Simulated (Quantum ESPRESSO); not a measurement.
# Angle-resolved view of monolayer T-PtS2, part 3 of 4

Aim: the bands that angle-resolved photoemission would see on monolayer T-PtS2, and the vacuum level. Spin–orbit coupling is left out of the bands unless a step names it.

Quantum ESPRESSO 7.5; DFT, PBEsol, plane waves, ultrasoft GBRV pseudopotentials, scalar-relativistic.

So far, gap on the k-mesh (eV): step 2 (relaxing the atoms) 2.05; step 3 (self-consistent run) 1.77.

## (5) Bands by layer

The bands are solved at chosen points on the fixed potential, and their plane-wave coefficients give each state's share by layer.

bands.in reads:

```
&control
  calculation = 'bands'
  prefix = 'pes'
  outdir = './tmp'
  pseudo_dir = './pp'
  verbosity = 'high'
/
&system
  ibrav = 0
  nat = 3
  ntyp = 2
  ecutwfc = 40.0
  ecutrho = 200.0
  occupations = 'smearing'
  nbnd = 22
  smearing = 'fd'
  degauss = 0.00147
/
&electrons
  conv_thr = 1.8e-08
  mixing_beta = 0.3
  electron_maxstep = 120
  mixing_mode = 'local-TF'
  diago_full_acc = .true.
/
ATOMIC_SPECIES
S 32.0600 s_pbesol_v1.4.uspp.F.UPF
Pt 195.0840 pt_pbesol_v1.4.uspp.F.UPF
CELL_PARAMETERS angstrom
 3.543200190 0.000000000 0.000000000
 -1.771600100 3.068499950 0.000000000
 0.000000000 0.000000000 17.287617430
ATOMIC_POSITIONS crystal
S 0.333333330 0.666666670 0.569856110
Pt 0.000000000 0.000000000 0.500000000
S 0.666666670 0.333333330 0.430143890
K_POINTS crystal
48
 0.33333333 0.33333333 0.00000000 1
 0.31666667 0.31666667 0.00000000 1
 0.30000000 0.30000000 0.00000000 1
 0.28333333 0.28333333 0.00000000 1
 0.26666667 0.26666667 0.00000000 1
 0.25000000 0.25000000 0.00000000 1
 ! [... 40 more points ...]
 0.36666667 0.26666667 0.00000000 1
 0.35000000 0.30000000 0.00000000 1
```

Launch:

```bash
OMP_NUM_THREADS=1 mpirun -n 4 pw.x -nk 4 -in bands.in > bands.out
```

What it wrote:

```text
[banner, memory and clock lines left out]
Program PWSCF v.7.5 starts

          URL

     Atomic positions and unit cell read from directory:
     ./tmp/pes.save/

     Message from routine setup:
     using ibrav=0 with symmetry is DISCOURAGED, use correct ibrav instead

     G-vector sticks info

     bravais-lattice index     =            0
     lattice parameter (alat)  =       6.6957  a.u.
     unit-cell volume          =    1268.3922 (a.u.)^3
     number of atoms/cell      =            3
     number of atomic types    =            2
     number of electrons       =        28.00
     number of Kohn-Sham states=           22
     kinetic-energy cutoff     =      40.0000  Ry
     charge density cutoff     =     200.0000  Ry
     Exchange-correlation= SLA  PW   PSX  PSC
                           (   1   4  10   8   0   0   0)

     celldm(1)=   6.695678  celldm(2)=   0.000000  celldm(3)=   0.000000
     celldm(4)=   0.000000  celldm(5)=   0.000000  celldm(6)=   0.000000

     crystal axes: (cart. coord. in units of alat)
               a(1) = (   1.000000   0.000000   0.000000 )
               a(2) = (  -0.500000   0.866025   0.000000 )
               a(3) = (   0.000000   0.000000   4.879097 )

     reciprocal axes: (cart. coord. in units 2 pi/alat)
               b(1) = (  1.000000  0.577351 -0.000000 )
               b(2) = (  0.000000  1.154701  0.000000 )
               b(3) = (  0.000000 -0.000000  0.204956 )

     PseudoPot. # 1 for S  read from file:
     ./pp/s_pbesol_v1.4.uspp.F.UPF
     Pseudo is Ultrasoft + core correction, Zval =  6.0
     Generated by new atomic code, or converted to UPF format
     Using radial grid of  907 points,  6 beta functions with:
                l(1) =   0
                l(2) =   0
                l(3) =   1
                l(4) =   1
                l(5) =   2
                l(6) =   2
     Q(r) pseudized with  8 coefficients,  rinner =    1.300   1.300   1.300
                                                       1.300   1.300

     PseudoPot. # 2 for Pt read from file:
     ./pp/pt_pbesol_v1.4.uspp.F.UPF
     Pseudo is Ultrasoft + core correction, Zval = 16.0
     Generated by new atomic code, or converted to UPF format
     Using radial grid of  985 points,  6 beta functions with:
                l(1) =   0
                l(2) =   0
                l(3) =   1
                l(4) =   1
                l(5) =   2
                l(6) =   2
     Q(r) pseudized with  8 coefficients,  rinner =    1.300   1.300   1.300
                                                       1.300   1.300

     atomic species   valence    mass     pseudopotential
     S                 6.00    32.06000     S ( 1.00)
     Pt               16.00   195.08400     Pt( 1.00)

     12 Sym. Ops., with inversion, found

                                    s                        frac. trans.

      isym =  1     identity

 cryst.   s( 1) = (     1          0          0      )
                  (     0          1          0      )
                  (     0          0          1      )

 cart.    s( 1) = (  1.0000000  0.0000000  0.0000000 )
                  (  0.0000000  1.0000000  0.0000000 )
                  (  0.0000000  0.0000000  1.0000000 )

      isym =  2     180 deg rotation - cart. axis [1,0,0]

 cryst.   s( 2) = (     1          0          0      )
                  (    -1         -1          0      )
                  (     0          0         -1      )

 cart.    s( 2) = (  1.0000000  0.0000000  0.0000000 )
                  (  0.0000000 -1.0000000  0.0000000 )
                  (  0.0000000  0.0000000 -1.0000000 )

      isym =  3     120 deg rotation - cryst. axis [0,0,1]

 cryst.   s( 3) = (     0          1          0      )
                  (    -1         -1          0      )
                  (     0          0          1      )

 cart.    s( 3) = ( -0.5000000 -0.8660258  0.0000000 )
                  (  0.8660250 -0.5000000  0.0000000 )
                  (  0.0000000  0.0000000  1.0000000 )

      isym =  4     120 deg rotation - cryst. axis [0,0,-1]

 cryst.   s( 4) = (    -1         -1          0      )
                  (     1          0          0      )
                  (     0          0          1      )

 cart.    s( 4) = ( -0.5000000  0.8660258  0.0000000 )
                  ( -0.8660250 -0.5000000  0.0000000 )
                  (  0.0000000  0.0000000  1.0000000 )

      isym =  5     180 deg rotation - cryst. axis [0,1,0]

 cryst.   s( 5) = (    -1         -1          0      )
[...]
cart.    s( 5) = ( -0.5000000 -0.8660258  0.0000000 )
[...]
isym =  6     180 deg rotation - cryst. axis [1,1,0]

 cryst.   s( 6) = (     0          1          0      )
[...]
cart.    s( 6) = ( -0.5000000  0.8660258  0.0000000 )
[...]
isym =  7     inversion

 cryst.   s( 7) = (    -1          0          0      )
[...]
cart.    s( 7) = ( -1.0000000 -0.0000000  0.0000000 )
[...]
isym =  8     inv. 180 deg rotation - cart. axis [1,0,0]

 cryst.   s( 8) = (    -1          0          0      )
[...]
cart.    s( 8) = ( -1.0000000 -0.0000000  0.0000000 )
[...]
isym =  9     inv. 120 deg rotation - cryst. axis [0,0,1]

 cryst.   s( 9) = (     0         -1          0      )
[...]
cart.    s( 9) = (  0.5000000  0.8660258  0.0000000 )
[...]
isym = 10     inv. 120 deg rotation - cryst. axis [0,0,-1]

 cryst.   s(10) = (     1          1          0      )
[...]
cart.    s(10) = (  0.5000000 -0.8660258  0.0000000 )
[...]
isym = 11     inv. 180 deg rotation - cryst. axis [0,1,0]

 cryst.   s(11) = (     1          1          0      )
                  (     0         -1          0      )
                  (     0          0          1      )

 cart.    s(11) = (  0.5000000  0.8660258  0.0000000 )
                  (  0.8660250 -0.5000000  0.0000000 )
                  (  0.0000000  0.0000000  1.0000000 )

      isym = 12     inv. 180 deg rotation - cryst. axis [1,1,0]

 cryst.   s(12) = (     0         -1          0      )
                  (    -1          0          0      )
                  (     0          0          1      )

 cart.    s(12) = (  0.5000000 -0.8660258  0.0000000 )
                  ( -0.8660250 -0.5000000  0.0000000 )
                  (  0.0000000  0.0000000  1.0000000 )

   Cartesian axes

     site n.     atom                  positions (alat units)
         1        S      tau(   1) = (  -0.0000000   0.5773500   2.7803832  )
[...]
k(   13) = (   0.1333333   0.2309402   0.0000000), wk =   0.0416667
        k(   14) = (   0.1166667   0.2020727   0.0000000), wk =   0.0416667
        k(   15) = (   0.1000000   0.1732052   0.0000000), wk =   0.0416667
        k(   16) = (   0.0833333   0.1443376   0.0000000), wk =   0.0416667
[...]
cryst. coord.
[...]
k(   41) = (   0.4666667   0.0666667   0.0000000), wk =   0.0416667
        k(   42) = (   0.4500000   0.1000000   0.0000000), wk =   0.0416667
        k(   43) = (   0.4333333   0.1333333   0.0000000), wk =   0.0416667
        k(   44) = (   0.4166667   0.1666667   0.0000000), wk =   0.0416667
        k(   45) = (   0.4000000   0.2000000   0.0000000), wk =   0.0416667
        k(   46) = (   0.3833333   0.2333333   0.0000000), wk =   0.0416667
        k(   47) = (   0.3666667   0.2666667   0.0000000), wk =   0.0416667
        k(   48) = (   0.3500000   0.3000000   0.0000000), wk =   0.0416667

     Dense  grid:    60507 G-vectors     FFT dimensions: (  32,  32, 150)

     Smooth grid:    43457 G-vectors     FFT dimensions: (  27,  27, 135)

     Dynamical RAM for                 wfc:       1.82 MB

     Dynamical RAM for     wfc (w. buffer):       1.82 MB

     Dynamical RAM for           str. fact:       1.85 MB

     Dynamical RAM for           local pot:       0.00 MB

     Dynamical RAM for          nlocal pot:       4.47 MB

     Dynamical RAM for                qrad:       2.27 MB

     Dynamical RAM for          rho,v,vnew:       6.29 MB

     Dynamical RAM for           G-vectors:       3.79 MB

     Dynamical RAM for          h,s,v(r/c):       0.09 MB

     Dynamical RAM for          <psi|beta>:       0.02 MB

     Dynamical RAM for                 psi:       3.64 MB

     Dynamical RAM for                hpsi:       3.64 MB

     Dynamical RAM for                spsi:       3.64 MB

     Dynamical RAM for      wfcinit/wfcrot:       3.65 MB

     Dynamical RAM for           addusdens:      44.08 MB

     The potential is recalculated from file :
     ./tmp/pes.save/charge-density

     negative rho (up, down):  1.685E-01 0.000E+00
     Starting wfcs are   20 randomized atomic wfcs +    2 random wfcs

     Band Structure Calculation
     Davidson diagonalization with overlap

     Computing kpt #:     1  of    12 on this pool

     Computing kpt #:     2  of    12 on this pool

     Computing kpt #:     3  of    12 on this pool

     Computing kpt #:     4  of    12 on this pool

     Computing kpt #:     5  of    12 on this pool

     Computing kpt #:     6  of    12 on this pool

     Computing kpt #:     7  of    12 on this pool

     Computing kpt #:     8  of    12 on this pool

     Computing kpt #:     9  of    12 on this pool

     Computing kpt #:    10  of    12 on this pool

     Computing kpt #:    11  of    12 on this pool

     Computing kpt #:    12  of    12 on this pool

     ethr =  6.43E-11,  avg # of iterations = 60.4

     End of band structure calculation

          k = 0.3333 0.5774 0.0000 (  5409 PWs)   bands (ev):

   -54.5677 -54.5677 -54.4361 -13.8463 -13.8463  -7.2150  -7.0068  -7.0068
    -5.1743  -5.1743  -4.2411  -3.9621  -2.3796  -2.3796   0.5562   0.5562
     5.3536   7.3861   7.3861   7.7385   7.7557   8.5208

          k = 0.3167 0.5485 0.0000 (  5415 PWs)   bands (ev):

   -54.5687 -54.5665 -54.4362 -13.8524 -13.8500  -7.3033  -7.0004  -6.9011
    -5.1902  -5.1846  -4.2212  -3.9502  -2.4847  -2.2840   0.4741   0.6569
     5.3390   7.1178   7.4996   7.7513   7.8575   8.4363

          k = 0.3000 0.5196 0.0000 (  5423 PWs)   bands (ev):

   -54.5695 -54.5653 -54.4362 -13.8836 -13.8498  -7.4057  -6.9903  -6.7414
    -5.2356  -5.2197  -4.1607  -3.9057  -2.6102  -2.1810   0.4067   0.7694
     5.3070   6.7940   7.5478   7.7543   7.9416   8.2750

          k = 0.2833 0.4907 0.0000 (  5413 PWs)   bands (ev):

   -54.5700 -54.5641 -54.4363 -13.9423 -13.8453  -7.4640  -6.9791  -6.5936
    -5.3053  -5.2739  -4.0665  -3.8214  -2.7400  -2.0745   0.3548   0.8752
     5.2706   6.4952   7.4471   7.8006   7.9010   8.0808

          k = 0.2667 0.4619 0.0000 (  5411 PWs)   bands (ev):

   -54.5702 -54.5629 -54.4364 -14.0285 -13.8361  -7.4731  -6.9706  -6.4738
    -5.3871  -5.3377  -3.9558  -3.6978  -2.8506  -1.9697   0.3183   0.9564
     5.2377   6.2375   7.2004   7.8071   7.8262   7.9549

          k = 0.2500 0.4330 0.0000 (  5413 PWs)   bands (ev):

   -54.5701 -54.5617 -54.4365 -14.1400 -13.8220  -7.4364  -6.9693  -6.3913
    -5.4662  -5.4024  -3.8566  -3.5396  -2.9080  -1.8715   0.2974   0.9977
     5.2135   6.0278   6.8838   7.6564   7.7204   7.9529

          k = 0.2333 0.4041 0.0000 (  5399 PWs)   bands (ev):

   -54.5696 -54.5606 -54.4367 -14.2731 -13.8032  -7.3625  -6.9797  -6.3479
    -5.5286  -5.4644  -3.8003  -3.3529  -2.8762  -1.7843   0.2928   0.9894
     5.2015   5.8648   6.5518   7.4016   7.6069   7.6807

          k = 0.2167 0.3753 0.0000 (  5415 PWs)   bands (ev):

   -54.5688 -54.5595 -54.4369 -14.4227 -13.7799  -7.2654  -7.0047  -6.3359
    -5.5642  -5.5239  -3.7913  -3.1439  -2.7502  -1.7121   0.3062   0.9297
     5.2039   5.7372   6.2274   7.1200   7.3132   7.6831

          k = 0.2000 0.3464 0.0000 (  5409 PWs)   bands (ev):

[...]
5.2209   5.6256   5.9217   6.8343   7.0605   7.7526

          k = 0.1833 0.3175 0.0000 (  5413 PWs)   bands (ev):

[...]
5.2453   5.5087   5.6478   6.5547   6.8518   7.5993

          k = 0.1667 0.2887 0.0000 (  5401 PWs)   bands (ev):

[...]
5.2169   5.3735   5.4688   6.2856   6.6698   7.2925

          k = 0.1500 0.2598 0.0000 (  5403 PWs)   bands (ev):

[...]
5.0380   5.2197   5.4834   6.0294   6.4747   7.0502

          k = 0.1333 0.2309 0.0000 (  5407 PWs)   bands (ev):

[...]
4.8225   5.0548   5.5724   5.7915   6.2339   6.8920

          k = 0.1167 0.2021 0.0000 (  5433 PWs)   bands (ev):

[...]
4.6163   4.8883   5.5329   5.7262   5.9593   6.7937

          k = 0.1000 0.1732 0.0000 (  5425 PWs)   bands (ev):

[...]
4.4259   4.7272   5.3241   5.6759   5.8618   6.7226

          k = 0.0833 0.1443 0.0000 (  5435 PWs)   bands (ev):

[...]
4.2523   4.5757   5.1260   5.3989   6.0047   6.6621

[...]
k = 0.4667 0.3464 0.0000 (  5436 PWs)   bands (ev):

[...]
4.0411   5.2636   6.9183   7.4741   7.8324   8.0084

          k = 0.4500 0.3753 0.0000 (  5416 PWs)   bands (ev):

[...]
4.2012   5.5296   7.0497   7.4641   7.6910   8.0804

          k = 0.4333 0.4041 0.0000 (  5420 PWs)   bands (ev):

[...]
4.4091   5.8365   7.2367   7.3846   7.6306   8.1830

          k = 0.4167 0.4330 0.0000 (  5424 PWs)   bands (ev):

[...]
4.6464   6.1523   7.2630   7.4744   7.6419   8.3188

          k = 0.4000 0.4619 0.0000 (  5422 PWs)   bands (ev):

   -54.5717 -54.5624 -54.4363 -13.9831 -13.8078  -7.7924  -6.9647  -6.1547
    -5.3091  -5.1803  -4.0641  -3.9421  -2.6924  -2.3285   0.5773   0.9604
     4.8869   6.4589   7.1673   7.6723   7.7435   8.4861

          k = 0.3833 0.4907 0.0000 (  5406 PWs)   bands (ev):

   -54.5708 -54.5637 -54.4362 -13.9353 -13.8194  -7.6452  -6.9864  -6.3970
    -5.2577  -5.2115  -4.1248  -3.9407  -2.6173  -2.2773   0.4886   0.8585
     5.0982   6.7515   7.1295   7.7047   8.0090   8.5898

          k = 0.3667 0.5196 0.0000 (  5413 PWs)   bands (ev):

   -54.5698 -54.5651 -54.4362 -13.8930 -13.8302  -7.4846  -7.0007  -6.6489
    -5.2148  -5.2038  -4.1813  -3.9456  -2.5434  -2.2704   0.4590   0.7532
     5.2504   7.0306   7.1637   7.7320   8.2130   8.3449

          k = 0.3500 0.5485 0.0000 (  5403 PWs)   bands (ev):

   -54.5688 -54.5665 -54.4361 -13.8616 -13.8395  -7.3206  -7.0073  -6.8764
    -5.1850  -5.1848  -4.2241  -3.9556  -2.4656  -2.3058   0.4851   0.6506
     5.3315   7.2604   7.2859   7.7498   7.9531   8.4246

     XML data file, pseudopotentials, collected wavefunctions

                                        0.00s GPU  (     818 calls)
```

Run time: 28 s. Hardware: 4 MPI ranks of Intel Xeon Platinum 8375C at 2.90GHz (Ice Lake), shared host.

A(k,E), total over k along the path and E. Zero: valence-band maximum.

Ten even steps from '_' (0.01 eV⁻¹) to '@' (4.07 eV⁻¹), each cell a mean:
```
____________..==++==**********++**##::______..::..__::::____
________________..--++++++++**==::__::--::::::::--::..______
______________________::--::______________....______________
____________________________________________________________
____________________________________________________________
__________________..--******--::..______..::----::__________
__::------::__..--==--..____--::::--------====--==**++--..__
**==------==**++--::__________::--::::--::__________::--++**
__________________________________....______________________
____________________________________________________________
________..::--------::..__..::----::..______________________
::------::::==########%%%%%%%%####%%%%==::____________::::::
====--::--++--______::==++==--______..**====::....++++====++
____..--==..____::--..______..--::..____--********::..______
==++**==--------..______________..::------==##@@%%****++====
--::..____________..--++++++--..______..::--::..::--....::--
****++::......--****==......--++++----::......__..::++******
__..::++****++--________________..----------++****++==....__
__..------------::______________..--==------::........--..__
%%**======****++========--==============----------------++##
::------::....::==++**********++==--::----..________..----::
__________________________________________::--------::______
```
Columns: k along the path (Å⁻¹) from 0 to 2.80; rows upwards: E (eV) from -6.79 to 6.61.

[end of part 3 of 4]

[Logs are printed without paths, hosts, clocks, repeated set-up lines and the standing remarks that a program may print on its own settings, such as how far it seeks lower states.]

[Hosts, paths, dates, database ids (printed as entryN), source tags and the programs' standing remarks are cut or masked in the printed files.]

[Maps of the electrostatic potential energy from the unnamed code leave out the sawtooth potential of an applied field or a dipole correction, so their vacuum need not be flat; work functions include it.]
